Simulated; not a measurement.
# AlAs (F-43m) under biaxial strain in the (111) plane, part 3 of 3

Aim: how do the optical modes of AlAs (F-43m) shift and split under this strain?

DFT PBE, scalar-relativistic, plane waves, PAW; PAW set soft_1.

So far, mean static dielectric tensor (ions relaxed, fixed cell): step 4 (zone-centre response at rest) 11.6; step 6 (strain 4 %) 12.6.

## (7) A member of the series: biaxial strain of -4 % in the (111) plane

The cell takes a biaxial strain of -4 % in the (111) plane. The strained lengths are held, while the rest of the cell and the atoms relax.

Contents of input.yaml:

```yaml
crystal:
  lattice:
    - [0.1058667795, 2.8553252891, 2.8553252891]
    - [2.8553252891, 0.1058667795, 2.8553252891]
    - [2.8553252891, 2.8553252891, 0.1058667795]
  atoms:
    - { symbol: Al, position: [-0.0022672729, -0.0022672729, -0.0022672729] }
    - { symbol: As, position: [0.7522672729, 0.7522672729, 0.7522672729] }
  conventional_axes: [[-1, 1, 0], [0, -1, 1], [1, 1, 1]]
kpoints:
  mp_grid: { grid: [12, 12, 12] }
hamiltonian:
  xc: pbe
  pseudopotentials: { kind: paw, paw: { folder: soft_1 } }
scf:
  occupations: { method: fixed }
output:
  forces: true
  stress: true
  eigenvalues: true
relax:
  adjacent_minimum: "off"
  f_tol: 0.001
  max_steps: 60
  cell: { stress_tol: 0.01, fix: [a, b, gamma] }
```

On the command line:

```sh
> dft run input.yaml --threads 4 --pin off --max-ram 10240MiB --backend cpu --events-out ev --progress --plain --runs-dir out
```

Numbers of over 12 decimals in the logs are rounded to 6 here.

Log:

```text
[...]
Crystal: 2 atoms, lattice volume = 43.970 Å³
Basis set: ecut = 420 eV, 875 PW (Γ), exchange–correlation on 54×54×54 points (8 copies of the dense FFT grid, shifted against one another)
Bands: 13, of which v1, the nominal top of the filled ones, is band 9 counted from 1 (8 counted from 0)
Symmetry: 6 space group operations
[...]
k-points: 189 of 1728 (time reversal used)
[...]
k-point 188: bands = [... 5 lower, -4.3212, 0.5585, 5.8787, 5.8787, 9.1904, 11.4302, 11.4302, 14.4954]
--- Relaxed structure (4 steps of the walk, 4 accepted, 1 SCFs on fresh bases) ---
[...]
cell:  # Å, volume = 44.2060 Å³
    - [0.116269, 2.865727, 2.865727]
    - [2.865727, 0.116269, 2.865727]
    - [2.865727, 2.865727, 0.116269]
  atoms:
    - { symbol: Al, position: [-0.00308828, -0.00308828, -0.00308828] }
    - { symbol: As, position: [0.753088, 0.753088, 0.753088] }
[key lines of the parts left out:]
SCF converged after 5 iterations
Free energy (F): -5394.547370 eV
Fermi energy:    6.599856 eV
P = ⅓ Tr σ = 4.6164 GPa (46.164 kbar)
```

The job ended after 9.4 s (4 threads of Intel Xeon Platinum 8375C at 2.90GHz (Ice Lake), shared host; peak memory 0.51 GiB; 36 s of CPU time).

The steps of the relaxation:

```
step  energy less that of the first step (eV)  largest force component (eV/Å)  pressure (GPa)  volume (Å³)
   1                                   0.0000                          0.0693            5.16        43.97
   2                                  -0.0013                          0.0095            4.61        44.21
   3                                  -0.0014                          0.0009            4.61        44.21
   4                                  -0.0014                          0.0000            4.62        44.21
  5*                                  -0.0014                          0.0000            4.62        44.21
```

Relaxation steps marked * repeat the geometry before them on a plane-wave basis chosen anew for their cell, so energy and pressure can jump there.

Forces are held to the 6 operations that the run works with; a distortion that breaks them can't arise in this run.

```
conventional cell, symmetrised  before   after  change
                         a (Å)   3.888   3.888  +0.0 %
                         b (Å)   3.888   3.888  +0.0 %
                         c (Å)  10.075  10.129  +0.5 %
              volume (Å³/atom)   21.99   22.10  +0.5 %
```

The relaxed structure:

```
Al As
1.0
     0.11627    2.86573    2.86573
     2.86573    0.11627    2.86573
     2.86573    2.86573    0.11627
Al As
1 1
Cartesian
  -0.0181 -0.0181 -0.0181
  4.4039 4.4039 4.4039
```

Numbers from this step:

```
pressure          : 4.616 GPa
gap on the k-mesh : 1.093 eV
volume per atom   : 22.10 Å³
```

The largest force component left is 0.024 meV/Å.

## (8) Zone-centre modes of the member: biaxial strain of -4 % in the (111) plane

The zone-centre modes follow for biaxial strain of -4 % in the (111) plane, with the response to a field.

input.yaml, the sections that differ from step 7:

```yaml
crystal:
  lattice:
    - [0.1162687839, 2.8657272935, 2.8657272935]
    - [2.8657272935, 0.1162687839, 2.8657272935]
    - [2.8657272935, 2.8657272935, 0.1162687839]
  atoms:
    - { symbol: Al, position: [-0.0030882801, -0.0030882801, -0.0030882801] }
    - { symbol: As, position: [0.7530882801, 0.7530882801, 0.7530882801] }
output:
  eigenvalues: true
phonons:
  method: dfpt
  dielectric: true
  rigid_motions: translations
# kpoints, hamiltonian, scf: as in step 7
# relax: removed
```

Log:

```text
[...]
Crystal: 2 atoms, lattice volume = 44.206 Å³
Basis set: ecut = 420 eV, 875 PW (Γ), exchange–correlation on 60×60×60 points (8 copies of the dense FFT grid, shifted against one another)
Bands: 13, of which v1, the nominal top of the filled ones, is band 9 counted from 1 (8 counted from 0)
Symmetry: 6 space group operations
k-points: 476 of 1728 (irreducible under 2 space group operations, time reversal used)
[...]
optical modes at Γ + LO–TO along q̂ = [1.0000, 0.0000, 0.0000]:
      ω (cm⁻¹)  modes    IR ((D/Å)²/amu)
[...]
optical modes at Γ + LO–TO along q̂ = [0.0000, 1.0000, 0.0000]:
      ω (cm⁻¹)  modes    IR ((D/Å)²/amu)
[...]
403.84      1             5.2277
  optical modes at Γ + LO–TO along q̂ = [0.0000, 0.0000, 1.0000]:
      ω (cm⁻¹)  modes    IR ((D/Å)²/amu)
        365.68      1             5.6979
        371.02      1             4.9094
        403.84      1             5.2277
[key lines of the parts left out:]
SCF converged after 9 iterations
Free energy (F): -5394.547370 eV
Fermi energy:    6.599856 eV
```

Run time: 34 s. Hardware: 4 threads; peak memory 1.2 GiB.

Numbers from this step:

| Quantity | Value |
| --- | --- |
| sum-rule residual before enforcement | 9.01e-5 eV/Å² |
| miss of the charge sum rule | 0.002659 e |
| estimated error of the dielectric tensor | 0.03256 |
| estimated error of the Born charges | 0.01757 e |
| highest optical mode at the zone centre (no LO-TO term) | 371.0 cm⁻¹ |
| lowest optical zone-centre mode | 363.0 cm⁻¹ |
| mean high-frequency dielectric constant | 9.298 |
| largest Born charge (third of the trace) | 2.128 e |
| mean static dielectric constant | 11.18 |
| top of the zone-centre spectrum with the field | 403.8 cm⁻¹ |

Without the LO-TO term. Patterns of degenerate modes are one choice out of their space. The modes at Γ (shares of kinetic energy by element, %):

```
mode  frequency (cm⁻¹)  symmetry  Al %  As %
   1               0.0  acoustic    26    74
   2               0.0  acoustic    26    74
   3               0.0  acoustic    26    74
   4             363.0        A1    74    26
   5             371.0         E    74    26
   6             371.0         E    74    26
```

Transverse modes. Lines of the infrared spectrum (strongest = 100):

```
position (cm⁻¹)  label  relative intensity
            363     A1                  61
            371      E                 100
```

Without the LO-TO term the lowest optical mode is real, 363 cm⁻¹, and the highest lies at 371.0 cm⁻¹.

Between step 4 and this run (strain -4 %) the value for the mean static dielectric tensor (ions relaxed, fixed cell) moves from 11.6 to 11.2 (-3 %).

## (9) The series together

The members are set side by side, also those not shown above.

Stress is positive in compression; energies are extrapolated to zero smearing, and E0 is that at rest; the axis is the normal of the plane; the edges not held and the atoms are relaxed in each cell. State of the crystal along the series:

```
strain (%)  in-plane stress (GPa)  free strain along [111] (%)  E - E0 (meV/atom)  gap on mesh (eV)  ε∞ along the axis  ε∞ across the axis, mean  ε0 along the axis  ε0 across the axis, mean  largest Born charge in size, a third of the trace (e)
        -4                  6.923                         2.09               38.5             1.093              9.655                     9.119              11.86                     10.84                                                  2.128
        -3                   5.04                        1.545              21.29             1.225              9.576                     9.173              11.75                     10.96                                                  2.134
        -2                  3.259                        1.014              9.304             1.339               9.52                     9.255              11.66                     11.12                                                  2.142
        -1                   1.58                       0.4998              2.289             1.432              9.488                     9.364              11.59                     11.33                                                  2.151
         0               0.006169                            0                  0             1.505              9.494                     9.494              11.56                     11.56                                                  2.162
         1                 -1.467                      -0.4739              2.177             1.451              9.497                     9.666              11.52                     11.86                                                  2.174
         2                 -2.833                       -0.936              8.558             1.388              9.539                     9.862              11.51                      12.2                                                  2.188
         3                 -4.095                       -1.375              18.88             1.199              9.637                     10.08              11.57                     12.57                                                  2.203
         4                 -5.253                       -1.794              32.87              1.02              9.756                     10.35              11.63                     13.02                                                  2.219
```

Without the LO-TO term; optical modes are counted from below at rest and tracked from member to member by their patterns, and modes that stay within 0.3 cm⁻¹ of each other stand once; labels, where given, are those at rest; the edges not held and the atoms are relaxed in each cell. Optical modes along the series:

```
strain (%)  optical mode 1 T2, doublet (cm⁻¹)  optical mode 2 T2, singlet (cm⁻¹)
        -4                                371                                363
        -3                              365.4                              357.8
        -2                              359.2                              353.1
        -1                              352.5                                349
         0                              345.4                              345.4
         1                              337.8                              342.3
         2                                330                              339.7
         3                              321.8                              337.4
         4                              313.4                              335.5
```

Value and slope at zero strain of a cubic (a lower polynomial where under five rows exist) through the rows within 2 % of rest. Slopes at rest:

```
                      mode  frequency (cm⁻¹)  shift per percent of strain (cm⁻¹)  shift per GPa of compressive stress (cm⁻¹)
optical mode 1 T2, doublet             345.4                               -7.34                                        4.82
optical mode 2 T2, singlet             345.4                               -3.35                                         2.2
```

## (10) Summary of results

```
members                                                          : 9
highest optical mode at the zone centre (no LO-TO term), at rest : 345.4 cm⁻¹
biaxial modulus in the (111) plane                               : 152 GPa
optical mode 1 T2, doublet, shift per percent                    : -7.34 cm⁻¹
optical mode 2 T2, singlet, shift per percent                    : -3.35 cm⁻¹
```

In words: The stress changes by 1.52 GPa for each percent, a biaxial modulus of 152 GPa in the (111) plane. For each percent the free edge responds with -0.49 %. The strain lowers the symmetry: the level at 345.4 cm⁻¹ splits, into 371.0 and 363.0 cm⁻¹ at -4 %. The fastest shift in the table of slopes is -7.3 cm⁻¹ for each percent (optical mode 1 T2, doublet), or 4.8 cm⁻¹ for each GPa of compressive stress. For small strain, the measured shift of a line that Raman or infrared light can see, divided by its slope, estimates the stress, if the state of stress is of this kind. For infrared-active modes these slopes hold for the transverse lines; longitudinal ones carry the field and shift otherwise. With the field response the log warns that the k mesh is coarse for the force constants too, so the frequencies are to be taken as unconverged. These are harmonic frequencies at zero temperature: anharmonic shifts, linewidths and thermal expansion are left out. Only the zone centre was solved, so an instability at another wavevector cannot show here.

[Logs are printed without paths, hosts, clocks, repeated set-up lines and the standing remarks that a program may print on its own settings, such as how far it seeks lower states.]

[Hosts, paths, dates, database ids (printed as entryN), source tags and the programs' standing remarks are cut or masked in the printed files.]
